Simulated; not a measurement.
**BiSe (Fm-3m): Grüneisen parameters**

Does BiSe (Fm-3m) expand much on heating, by its phonons?

Program: an electronic-structure code. Level of theory: DFT PBEsol, scalar-relativistic, plane waves, PAW; PAW set soft_1. Results are calculated unless marked as measured.

## 1. The starting structure

Symmetry: Fm-3m, No. 225, cubic system. The conventional cell has a = 6.061 Å, b = 6.061 Å, c = 6.061 Å, α = 90.00°, β = 90.00°, γ = 90.00°. Nearest to Bi lie 6 Se at 3.03 Å. Nearest to Se lie 6 Bi at 3.03 Å. Farther neighbours and most contacts between anions are not listed.

As a file:

```cif
data_structure
_symmetry_space_group_name_H-M 'Fm-3m'
_symmetry_Int_Tables_number 225
_cell_length_a 6.0606
_cell_length_b 6.0606
_cell_length_c 6.0606
_cell_angle_alpha 90.000
_cell_angle_beta 90.000
_cell_angle_gamma 90.000
_cell_volume 222.61
loop_
_atom_site_label
_atom_site_type_symbol
_atom_site_symmetry_multiplicity
_atom_site_Wyckoff_symbol
_atom_site_fract_x
_atom_site_fract_y
_atom_site_fract_z
_atom_site_occupancy
Bi1 Bi 4 a 0.00000 0.00000 0.00000 1
Se1 Se 4 b 0.50000 0.00000 0.00000 1
```

## 2. Phonons on a q mesh

The cell comes from relaxations at this level that are not shown. Stability and thermal properties need the whole zone. Linear response on a 4×4×4 q mesh gives force constants as far as a supercell of that size would.

File input.yaml:

```yaml
crystal:
  lattice:
    - [0.0, 3.0302887857, 3.0302887857]
    - [3.0302887857, 0.0, 3.0302887857]
    - [3.0302887857, 3.0302887857, 0.0]
  atoms:
    - { symbol: Bi, position: [0.0, 0.0, 0.0] }
    - { symbol: Se, position: [0.5, 0.5, 0.5] }
kpoints:
  mp_grid: { grid: [12, 12, 12] }
hamiltonian:
  xc: pbesol
  pseudopotentials: { kind: paw, paw: { folder: soft_1 }, xc_functional: pbe }
scf:
  occupations: { method: methfessel_paxton, width: 0.2 }
output:
  eigenvalues: true
phonons:
  method: dfpt
  qmesh: [4, 4, 4]
  temperatures: { t_max: 1000, t_step: 50 }
  qpath:
    path:
      - [[0.0, 0.0, 0.0], [0.5, 0.0, 0.5], [0.625, 0.25, 0.625]]
      - [[0.375, 0.375, 0.75], [0.0, 0.0, 0.0], [0.5, 0.5, 0.5], [0.5, 0.25, 0.75], [0.5, 0.0, 0.5]]
    npoints: 10
```

Started as:

```sh
$ dft run input.yaml --threads 4 --pin off --max-ram 10240MiB --backend cpu --events-out ev --progress --plain --runs-dir out
```

Numbers of over 12 decimals in the logs are rounded to 6 here.

What it wrote:

```text
Engine: dft, aarch64-unknown-linux-gnu
Pseudopotentials: kind: paw
Pseudopotential: Bi, paw, valence charge 15, recommended cutoff 420 eV (normal), soft_1/Bi.paw
Pseudopotential: Se, paw, valence charge 16, recommended cutoff 420 eV (normal), soft_1/Se.paw
Functional definition: PBEsol
  exchange = pbesol_x
  correlation = pbesol_c
Crystal: 2 atoms, lattice volume = 55.652 Å³
Basis set: ecut = 420 eV, 1067 PW (Γ), exchange–correlation on 60×60×60 points (8 copies of the dense FFT grid, shifted against one another)
Bands: 20, of which v1, the nominal top of the filled ones, is band 16 counted from 1 (15 counted from 0)
Symmetry: 48 space group operations
k-points: 72 of 1728
Non-local potential: Bi, projectors of the file, l = 0: 2, l = 1: 2, l = 2: 2, l = 3: 1
Non-local potential: Se, projectors of the file, l = 0: 2, l = 1: 2, l = 2: 3, l = 3: 1
PAW form: soft (Blöchl's): semilocal exchange-correlation on the pseudo side does not see the compensation charge
PAW frozen core: Bi, regenerated for the run's functional, and the local potential with it (the file was generated under x = pbe(κ = 0.804, μ = 0.219515), c = pbe(β = 0.066725))
PAW frozen core: Se, regenerated for the run's functional, and the local potential with it (the file was generated under x = pbe(κ = 0.804, μ = 0.219515), c = pbe(β = 0.066725))
PAW one-centre angular grid: Bi, 590 points (default); XC on 64 Gauss nodes
PAW one-centre angular grid: Se, 590 points (default); XC on 64 Gauss nodes
Initial density: superposition of atomic densities (chi_scale 0.1, normalization cell, long waves kept (reshape's long-wave potential 0.00 eV rms))
Initial wavefunctions: pseudopotential atomic-orbital guess
Functional: x = pbesol(κ = 0.804, μ = 0.123457), c = pbesol(β = 0.046)
SCF iter   1: F=—  HF=-17669.204036 eV  |F-HF|=—  |Δ(HF+E_count)|=         —  Δρ=2.42e-2  dr2=4.57e-1  ethr=3.10e-3  ⟨swp⟩=5.7  Hψ=6682  notcnv=0
preconditioner: auto → Kerker (q_TF=auto, 2.475 Å⁻¹)  [metal: Δε(μ)=0.026 eV  Ē_g=10.418 eV  σ=0.200 eV  W_gap=0.11  n_scr=14 (ndim 8)  ℏωp=16.5 eV  f_vac=0.000  D(μ)=1.15/eV (n_scr^D=8)]
SCF iter   2: F=—  HF=-17669.082461 eV  |F-HF|=—  |Δ(HF+E_count)|=   1.22e-1  S|Δr|=    0.00e0  Δρ=1.28e-2  dr2=9.74e-2  ethr=1.48e-3  ⟨swp⟩=2.0  Hψ=2286  notcnv=0  defer=24
SCF iter   3: F=—  HF=-17669.048693 eV  |F-HF|=—  |Δ(HF+E_count)|=   3.38e-2  S|Δr|=    0.00e0  Δρ=3.55e-3  dr2=4.95e-3  ethr=3.14e-4  ⟨swp⟩=2.1  Hψ=2836  notcnv=0  defer=24
SCF iter   4: F=—  HF=-17669.047193 eV  |F-HF|=—  |Δ(HF+E_count)|=   1.50e-3  S|Δr|=    0.00e0  Δρ=1.22e-3  dr2=1.04e-3  ethr=1.60e-5  ⟨swp⟩=2.0  Hψ=2654  notcnv=0  defer=24
SCF iter   5: F=—  HF=-17669.047165 eV  |F-HF|=—  |Δ(HF+E_count)|=   2.80e-5  S|Δr|=    0.00e0  Δρ=3.60e-4  dr2=9.65e-5  ethr=3.34e-6  ⟨swp⟩=2.6  Hψ=2451  notcnv=0  defer=24
SCF iter   6: F=—  HF=-17669.047174 eV  |F-HF|=—  |Δ(HF+E_count)|=   8.45e-6  S|Δr|=    0.00e0  Δρ=1.19e-4  dr2=1.28e-5  ethr=3.11e-7  ⟨swp⟩=2.1  Hψ=2539  notcnv=0  defer=24
SCF iter   7: F=—  HF=-17669.047179 eV  |F-HF|=—  |Δ(HF+E_count)|=   5.33e-6  S|Δr|=    0.00e0  Δρ=3.04e-5  dr2=6.34e-7  ethr=4.13e-8  ⟨swp⟩=2.7  Hψ=2358  notcnv=0  defer=24
SCF iter   8: F=—  HF=-17669.047173 eV  |F-HF|=—  |Δ(HF+E_count)|=   5.90e-6  S|Δr|=    0.00e0  Δρ=3.95e-6  dr2=1.14e-8  ethr=2.04e-9  ⟨swp⟩=2.0  Hψ=1796  notcnv=0  defer=24
SCF iter   9: F=—  HF=-17669.047173 eV  |F-HF|=—  |Δ(HF+E_count)|=  1.13e-10  S|Δr|=    0.00e0  Δρ=5.88e-7  dr2=1.54e-10  ethr=3.68e-11  ⟨swp⟩=2.0  Hψ=2557  notcnv=0  defer=24
SCF iter  10: F=-17669.047173 eV  HF=-17669.047173 eV  |F-HF|=7.28e-12  |Δ(HF+E_count)|=  6.91e-11  S|Δr|=    0.00e0  Δρ=7.57e-8  dr2=2.36e-12  ethr=1.00e-12  ⟨swp⟩=5.9  Hψ=7590  notcnv=0
SCF 1 converged in 10 iterations: F = -17669.047173 eV  dr2 = 2.36e-12
  greatest PAW one-centre occupation: 1.000 electrons in one spin orbital (limit 2), on the Se atom at site 1 (counted from 0), in its partial waves of l = 2
phonons: the bands overlap, so this run is a metal and interpolates without the dipole-dipole term. If the crystal is really an insulator or semiconductor, its LO-TO splitting is missing
NSCF: frozen V_eff on 72 k-points
WARN: eigensolver did not converge in 11 slots of this pass, the one above among them; of largest residual over every band (k=40): 1 band(s) unlocked (lowest unlocked band 19, counted from 0; max residual 2.79e-3 eV among the unlocked bands, 2.79e-3 eV over every band); of lowest unlocked band (k=27): band 19
NSCF: frozen V_eff on 163 k-points
DFPT response loops at q = (0, 0, 0) (fractional): preconditioner auto → Kerker (q_TF=auto, 2.475 Å⁻¹) (partly filled bands, converged f_vac=0.003); β = 1.00, the filter's whole step (`scf.mixing.beta` (0.50) is not read by the response loops under this deck's `scf.mixing.preconditioner`; to damp them name `kerker` or `kerker_dos`, under which they read `scf.mixing.beta`, and type it under 1.00, their step now; both keys bind the ground state too); Broyden in place of MSR1
NSCF: frozen V_eff on 1872 k-points
DFPT response loops at q = (0, 0, 0.25) (fractional): mixed as the last ones told, above
NSCF: frozen V_eff on 952 k-points
DFPT response loops at q = (0, 0, -0.5) (fractional): mixed as the last ones told, above
NSCF: frozen V_eff on 1020 k-points
DFPT response loops at q = (0, 0.25, 0.25) (fractional): mixed as the last ones told, above
NSCF: frozen V_eff on 3456 k-points
DFPT response loops at q = (0, 0.25, -0.5) (fractional): mixed as the last ones told, above
NSCF: frozen V_eff on 1872 k-points
DFPT response loops at q = (0, 0.25, -0.25) (fractional): mixed as the last ones told, above
NSCF: frozen V_eff on 560 k-points
DFPT response loops at q = (0, -0.5, -0.5) (fractional): mixed as the last ones told, above
NSCF: frozen V_eff on 1020 k-points
DFPT response loops at q = (0.25, -0.5, -0.25) (fractional): mixed as the last ones told, above
SCF converged after 10 iterations
Stability not checked: this state was not tested for a lower state beside it, because cold or Methfessel-Paxton smearing, or corrected tetrahedra, fill the levels in a way that the test cannot read (fill_not_monotonic; see scf.lower_state_search)
Free energy (F): -17669.047173 eV
Harris-Foulkes:  -17669.047173 eV  (|F-HF|=7.28e-12)
Internal energy: -17669.048600 eV  (E = F + TS)
E sigma→0 (E₀):  -17669.047530 eV
Entropy (-TS):   0.001427 eV (0.713 meV/atom)
Fermi energy:    10.389057 eV
--- Per-component energies (eV) ---
  E_band       = -467.083131
  E_kinetic    = 362.934736
  E_local      = -3857.159228  (includes V_loc(G=0)·N_el)
  E_nonlocal   = 58.510143
  E_hartree    = 1836.834920
  E_xc         = -235.385093
  E_vxc        = -221.640835  (∫ρ·V_xc dr)
  E_paw        = -12594.618942  (= ΣΔE_a)
  E_vpaw       = -483.397628  (= ΣTr[D̂ρ^β])
  E_aug_tail   = -0.000101  (compensation charges beyond the density's cutoff)
  E_ewald      = -3241.263282
  E_core_change = 1.098246  (= ΣΔE_core)
  E_smearing   = 0.001427  (= −TS)
  E_closure    = -0.000000  (closes the sum)
  Σ components = -17669.047173   (vs F -17669.047173, Δ=0.00e0)
--- Band table (eV; the first three rows and the last of 72) ---
  k-point 0: bands = [... 12 lower, 7.3056, 7.3056, 7.3056, 13.0267, 13.0267, 13.0267, 15.6152, 15.6152]
  k-point 1: bands = [... 12 lower, 7.3251, 7.3251, 7.3886, 12.5721, 12.7300, 12.7300, 15.4751, 15.7667]
  k-point 2: bands = [... 12 lower, 7.3853, 7.3853, 7.5980, 11.6770, 12.0656, 12.0656, 15.3828, 16.1858]
  k-point 71: bands = [... 12 lower, 4.7424, 4.7424, 8.3262, 10.2556, 14.0367, 14.0367, 16.4399, 16.4399]
--- Phonons (Γ-DFPT): 2 representative perturbations + reference (Σ response iterations 6) ---
  ASR residual: 4.951e-5 → 0.000e0 eV/Å²; symmetrization residual: 1.410e-5 eV/Å²
  ASR residual per site (eV/Å²): 3.60e-5 4.95e-5
  Γ frequencies (cm⁻¹): 0.00 0.00 0.00 107.48 107.48 107.48
--- Phonons (arbitrary-q DFPT): 8 irreducible q on the 4×4×4 mesh ---
  q = [0.0000, 0.0000, 0.0000] (star 1, of the zone-centre solve; hermiticity 1.16e-5, symmetrization 6.93e-12): -0.00 -0.00 0.00 107.48 107.48 107.48
  q = [0.0000, 0.0000, 0.2500] (star 8, 2 solved perturbations on 936 of 1728 k-point pairs; hermiticity 1.78e-5, symmetrization 1.40e-11): 44.27 44.27 58.27 84.93 84.93 106.30
  q = [0.0000, 0.0000, -0.5000] (star 4, 2 solved perturbations on 476 of 1728 k-point pairs; hermiticity 3.33e-13, symmetrization 4.32e-12): 64.28 64.28 93.03 116.37 116.37 133.69
  q = [0.0000, 0.2500, 0.2500] (star 6, 4 solved perturbations in 1608 linear systems a pass and spin channel, the states on 510 of 1728 k-point pairs; hermiticity 1.10e-5, symmetrization 6.81e-13): -15.99 -15.99 77.44 86.27 86.27 123.97
  q = [0.0000, 0.2500, -0.5000] (star 24, 4 solved perturbations in 5328 linear systems a pass and spin channel, the states on 1728 of 1728 k-point pairs; hermiticity 2.05e-5, symmetrization 4.08e-12): 51.20 55.57 67.72 89.98 93.15 103.01
  q = [0.0000, 0.2500, -0.2500] (star 12, 4 solved perturbations in 2892 linear systems a pass and spin channel, the states on 936 of 1728 k-point pairs; hermiticity 9.24e-6, symmetrization 3.76e-13): -35.16 65.06 68.72 86.25 115.21 127.92
  q = [0.0000, -0.5000, -0.5000] (star 3, 4 solved perturbations in 886 linear systems a pass and spin channel, the states on 280 of 1728 k-point pairs; hermiticity 1.42e-5, symmetrization 2.39e-12): -43.63 -43.63 28.39 65.41 65.41 74.06
  q = [0.2500, -0.5000, -0.2500] (star 6, 4 solved perturbations in 1544 linear systems a pass and spin channel, the states on 510 of 1728 k-point pairs; hermiticity 4.53e-6, symmetrization 2.92e-12): -14.95 -14.95 70.04 70.04 77.29 118.76
  sum rule: each row above includes the acoustic sum rule's correction from the zone centre's row sums; it moved no ω² by more than (0.41 cm⁻¹)²
  mesh force constants: q→R imaginary residual 2.26e-18; ASR residual 4.951e-5 → 0.000e0 eV/Å²; symmetrization residual 4.441e-15 eV/Å²
  interpolated dispersion: 62 rows × 6 modes
  density of states and harmonic sums: on the 20×20×20 q-mesh, interpolated from the force constants of a 4×4×4 supercell (no non-analytic term)
  largest difference from the sums on the solved wave vectors: F 9.34e-2 eV, S 1.16e-4 and C_V 2.42e-5 eV/K
  zero-point energy: 0.026807 eV/cell   skipped modes (ω ≤ 0): 139, of them read as no rigid motion or as one in doubt: 136 (4.373e-1 modes/cell left out, lowest -43.63 cm⁻¹)   left out of the sums: 7.29e-2 of the cell's modes: C_V's classical limit lies that fraction below 3 k_B per atom; for a crystal, a wire or a layer, F and S can be off by more, and a phonons.interpolated_qmesh denser along its periods is the remedy for the sampling
```

Wall time 5.8 min (4 threads of Arm Neoverse V2, shared host); peak memory 4.2 GiB; 22 min of CPU time.

This step gave:

| Property | Result |
| --- | --- |
| volume per atom | 27.83 Å³ |
| gap on the k-mesh | 0 eV |
| sum-rule residual before enforcement | 4.95e-5 eV/Å² |
| lowest frequency on the path | -43.63 cm⁻¹ |
| point group | m-3m |
| highest frequency on the path or at a solved wavevector | 133.7 cm⁻¹ |
| highest optical mode at the zone centre (no LO-TO term) | 107.5 cm⁻¹ |
| lowest optical zone-centre mode | 107.5 cm⁻¹ |
| lowest mode on the q mesh (acoustic modes at Γ apart) | -43.63 cm⁻¹ |

Frequencies (cm⁻¹) solved at each irreducible wavevector; negative means imaginary. Frequencies by wavevector, by row:

| q in reciprocal lattice units | star | mode 1 | mode 2 | mode 3 | mode 4 | mode 5 | mode 6 |
| --- | --- | --- | --- | --- | --- | --- | --- |
| 0 0 0 | 1 | 0 | 0 | 0 | 107.5 | 107.5 | 107.5 |
| 0 0 0.25 | 8 | 44.3 | 44.3 | 58.3 | 84.9 | 84.9 | 106.3 |
| 0 0 -0.5 | 4 | 64.3 | 64.3 | 93 | 116.4 | 116.4 | 133.7 |
| 0 0.25 0.25 | 6 | -16 | -16 | 77.4 | 86.3 | 86.3 | 124 |
| 0 0.25 -0.5 | 24 | 51.2 | 55.6 | 67.7 | 90 | 93.2 | 103 |
| 0 0.25 -0.25 | 12 | -35.2 | 65.1 | 68.7 | 86.2 | 115.2 | 127.9 |
| 0 -0.5 -0.5 | 3 | -43.6 | -43.6 | 28.4 | 65.4 | 65.4 | 74.1 |
| 0.25 -0.5 -0.25 | 6 | -14.9 | -14.9 | 70 | 70 | 77.3 | 118.8 |

Symmetry leaves 8 wavevectors to solve. The lowest mode among them, the acoustic zeros apart, lies at q = (0, -0.5, -0.5) and is imaginary, 43.6i cm⁻¹, so the energy falls along it.

## 3. Relaxing at another volume, volume ratio 0.97

The volume is scaled by 0.97 and held; symmetry leaves nothing to relax, so this is a single point. The modes can then be followed against volume.

input.yaml, the sections that differ from step 2:

```yaml
crystal:
  lattice:
    - [0.0, 2.9996777152, 2.9996777152]
    - [2.9996777152, 0.0, 2.9996777152]
    - [2.9996777152, 2.9996777152, 0.0]
  atoms:
    - { symbol: Bi, position: [0.0, 0.0, 0.0] }
    - { symbol: Se, position: [0.5, 0.5, 0.5] }
output:
  forces: true
  stress: true
  eigenvalues: true
# kpoints, hamiltonian, scf: as in step 2
# phonons: removed
```

What it wrote:

```text
[...]
Crystal: 2 atoms, lattice volume = 53.983 Å³
Basis set: ecut = 420 eV, 1067 PW (Γ), exchange–correlation on 60×60×60 points (8 copies of the dense FFT grid, shifted against one another)
Bands: 20, of which v1, the nominal top of the filled ones, is band 16 counted from 1 (15 counted from 0)
Symmetry: 48 space group operations
[...]
k-points: 72 of 1728
[...]
--- Band table (eV; the first three rows and the last of 72) ---
  k-point 0: bands = [... 12 lower, 7.6972, 7.6972, 7.6972, 13.6151, 13.6151, 13.6151, 16.0637, 16.0637]
  k-point 1: bands = [... 12 lower, 7.7173, 7.7173, 7.7936, 13.1418, 13.2992, 13.2992, 15.9218, 16.2203]
  k-point 2: bands = [... 12 lower, 7.7793, 7.7793, 8.0321, 12.2188, 12.6005, 12.6005, 15.8340, 16.6494]
  k-point 71: bands = [... 12 lower, 5.0326, 5.0326, 8.7858, 10.7551, 14.6083, 14.6083, 17.0024, 17.0024]
[key lines of the parts left out:]
SCF converged after 8 iterations
Free energy (F): -17669.036678 eV
Fermi energy:    10.880032 eV
P = ⅓ Tr σ = 2.0707 GPa (20.707 kbar)
```

It took 1.1 s on 4 threads; peak memory 0.39 GiB; 3.7 s of CPU time.

This step gave:

```
pressure        : 2.071 GPa
volume per atom : 26.99 Å³
```

The run ends at a pressure of 2.07 GPa.

## 4. Phonons at the other volume, volume ratio 0.97

The phonons are repeated at this volume on the same k and q meshes.

input.yaml: that of step 3 with these lines changed.

```diff
@@ -16,4 +16,11 @@
 output:
-  forces: true
-  stress: true
   eigenvalues: true
+phonons:
+  method: dfpt
+  qmesh: [4, 4, 4]
+  temperatures: { t_max: 1000, t_step: 50 }
+  qpath:
+    path:
+      - [[0.0, 0.0, 0.0], [0.5, 0.0, 0.5], [0.625, 0.25, 0.625]]
+      - [[0.375, 0.375, 0.75], [0.0, 0.0, 0.0], [0.5, 0.5, 0.5], [0.5, 0.25, 0.75], [0.5, 0.0, 0.5]]
+    npoints: 10
```

What it wrote:

```text
[...]
Crystal: 2 atoms, lattice volume = 53.983 Å³
Basis set: ecut = 420 eV, 1067 PW (Γ), exchange–correlation on 60×60×60 points (8 copies of the dense FFT grid, shifted against one another)
Bands: 20, of which v1, the nominal top of the filled ones, is band 16 counted from 1 (15 counted from 0)
Symmetry: 48 space group operations
k-points: 72 of 1728
[...]
SCF iter   1: F=—  HF=-17669.194749 eV  |F-HF|=—  |Δ(HF+E_count)|=         —  Δρ=2.45e-2  dr2=4.51e-1  ethr=3.10e-3  ⟨swp⟩=5.7  Hψ=6690  notcnv=0
[...]
SCF iter  10: F=-17669.036678 eV  HF=-17669.036678 eV  |F-HF|=3.64e-12  |Δ(HF+E_count)|=  7.64e-11  S|Δr|=    0.00e0  Δρ=6.54e-8  dr2=1.45e-12  ethr=1.00e-12  ⟨swp⟩=7.8  Hψ=7061  notcnv=0
SCF 1 converged in 10 iterations: F = -17669.036678 eV  dr2 = 1.45e-12
[...]
NSCF: frozen V_eff on 72 k-points
[...]
SCF converged after 10 iterations
[...]
Free energy (F): -17669.036678 eV
[...]
Internal energy: -17669.037580 eV  (E = F + TS)
E sigma→0 (E₀):  -17669.036903 eV
Entropy (-TS):   0.000902 eV (0.451 meV/atom)
Fermi energy:    10.880051 eV
[...]
--- Band table (eV; the first three rows and the last of 72) ---
  k-point 0: bands = [... 12 lower, 7.6972, 7.6972, 7.6972, 13.6151, 13.6151, 13.6151, 16.0637, 16.0637]
  k-point 1: bands = [... 12 lower, 7.7173, 7.7173, 7.7935, 13.1418, 13.2992, 13.2992, 15.9218, 16.2203]
  k-point 2: bands = [... 12 lower, 7.7793, 7.7793, 8.0321, 12.2188, 12.6005, 12.6005, 15.8341, 16.6494]
  k-point 71: bands = [... 12 lower, 5.0326, 5.0326, 8.7858, 10.7551, 14.6083, 14.6083, 17.0024, 17.0024]
[...]
ASR residual: 5.671e-5 → 0.000e0 eV/Å²; symmetrization residual: 1.772e-5 eV/Å²
  ASR residual per site (eV/Å²): 3.70e-5 5.67e-5
  Γ frequencies (cm⁻¹): 0.00 0.00 0.00 118.84 118.84 118.84
--- Phonons (arbitrary-q DFPT): 8 irreducible q on the 4×4×4 mesh ---
[...]
interpolated dispersion: 62 rows × 6 modes
[...]
```

It took 5.7 min on 4 threads; peak memory 4.1 GiB.

This step gave:

* sum-rule residual before enforcement: 5.67e-5 eV/Å²
* lowest frequency on the path: -40.14 cm⁻¹
* highest frequency on the path or at a solved wavevector: 141 cm⁻¹
* highest optical mode at the zone centre (no LO-TO term): 118.8 cm⁻¹
* lowest optical zone-centre mode: 118.8 cm⁻¹
* lowest mode on the q mesh (acoustic modes at Γ apart): -40.14 cm⁻¹

Frequencies (cm⁻¹) solved at each irreducible wavevector; negative means imaginary. Frequencies by wavevector, by row:

| q in reciprocal lattice units | star | mode 1 | mode 2 | mode 3 | mode 4 | mode 5 | mode 6 |
| --- | --- | --- | --- | --- | --- | --- | --- |
| 0 0 0 | 1 | 0 | 0 | 0 | 118.8 | 118.8 | 118.8 |
| 0 0 0.25 | 8 | 46.9 | 46.9 | 60.7 | 95.7 | 95.7 | 116.7 |
| 0 0 -0.5 | 4 | 68.7 | 68.7 | 97.1 | 123.7 | 123.7 | 141 |
| 0 0.25 0.25 | 6 | -19.2 | -19.2 | 82.3 | 98.9 | 98.9 | 130.9 |
| 0 0.25 -0.5 | 24 | 53.4 | 57.9 | 68.5 | 100.6 | 104 | 112.9 |
| 0 0.25 -0.25 | 12 | -35.4 | 69.8 | 81.8 | 90.7 | 122.4 | 135.1 |
| 0 -0.5 -0.5 | 3 | -40.1 | -40.1 | 29.3 | 78.3 | 78.3 | 87.1 |
| 0.25 -0.5 -0.25 | 6 | -9.9 | -9.9 | 81.8 | 84.1 | 84.1 | 126.1 |

The highest optical mode at the zone centre (no LO-TO term) is 118.8 cm⁻¹, +11.4 cm⁻¹ against the base run.

## 5. Relaxing at another volume, volume ratio 1.03

The volume is scaled by 1.03 and held; symmetry leaves nothing to relax, so this is a single point. The modes can then be followed against volume.

input.yaml, the sections that differ from step 4:

```yaml
crystal:
  lattice:
    - [0.0, 3.0602935963, 3.0602935963]
    - [3.0602935963, 0.0, 3.0602935963]
    - [3.0602935963, 3.0602935963, 0.0]
  atoms:
    - { symbol: Bi, position: [0.0, 0.0, 0.0] }
    - { symbol: Se, position: [0.5, 0.5, 0.5] }
output:
  forces: true
  stress: true
  eigenvalues: true
  write_density: true
  write_potential: true
  elf: true
  volumetric_format: npy
# kpoints, hamiltonian, scf: as in step 4
# phonons: removed
```

What it wrote:

```text
[...]
Crystal: 2 atoms, lattice volume = 57.322 Å³
Basis set: ecut = 420 eV, 1139 PW (Γ), exchange–correlation on 60×60×60 points (8 copies of the dense FFT grid, shifted against one another)
Bands: 20, of which v1, the nominal top of the filled ones, is band 16 counted from 1 (15 counted from 0)
Symmetry: 48 space group operations
[...]
k-points: 72 of 1728
[...]
--- Band table (eV; the first three rows and the last of 72) ---
  k-point 0: bands = [... 12 lower, 6.9366, 6.9366, 6.9366, 12.4703, 12.4703, 12.4703, 15.1922, 15.1922]
  k-point 1: bands = [... 12 lower, 6.9556, 6.9556, 7.0085, 12.0328, 12.1913, 12.1913, 15.0539, 15.3391]
  k-point 2: bands = [... 12 lower, 7.0142, 7.0142, 7.1925, 11.1644, 11.5591, 11.5591, 14.9573, 15.7485]
  k-point 71: bands = [... 12 lower, 4.4688, 4.4688, 7.8956, 9.7849, 13.4866, 13.4866, 15.9195, 15.9195]
[key lines of the parts left out:]
SCF converged after 8 iterations
Free energy (F): -17669.037767 eV
Fermi energy:    9.926198 eV
P = ⅓ Tr σ = -1.7575 GPa (-17.575 kbar)
```

It took 1.4 s on 4 threads; peak memory 0.4 GiB.

Numbers from this step:

| Property | Result |
| --- | --- |
| pressure | -1.757 GPa |
| volume per atom | 28.66 Å³ |

The run ends at a pressure of -1.76 GPa.

(Part 1 of 2 ends here.)

[Logs are printed without paths, hosts, clocks, repeated set-up lines and the standing remarks that a program may print on its own settings, such as how far it seeks lower states.]

[Hosts, paths, dates, database ids (printed as entryN), source tags and the programs' standing remarks are cut or masked in the printed files.]
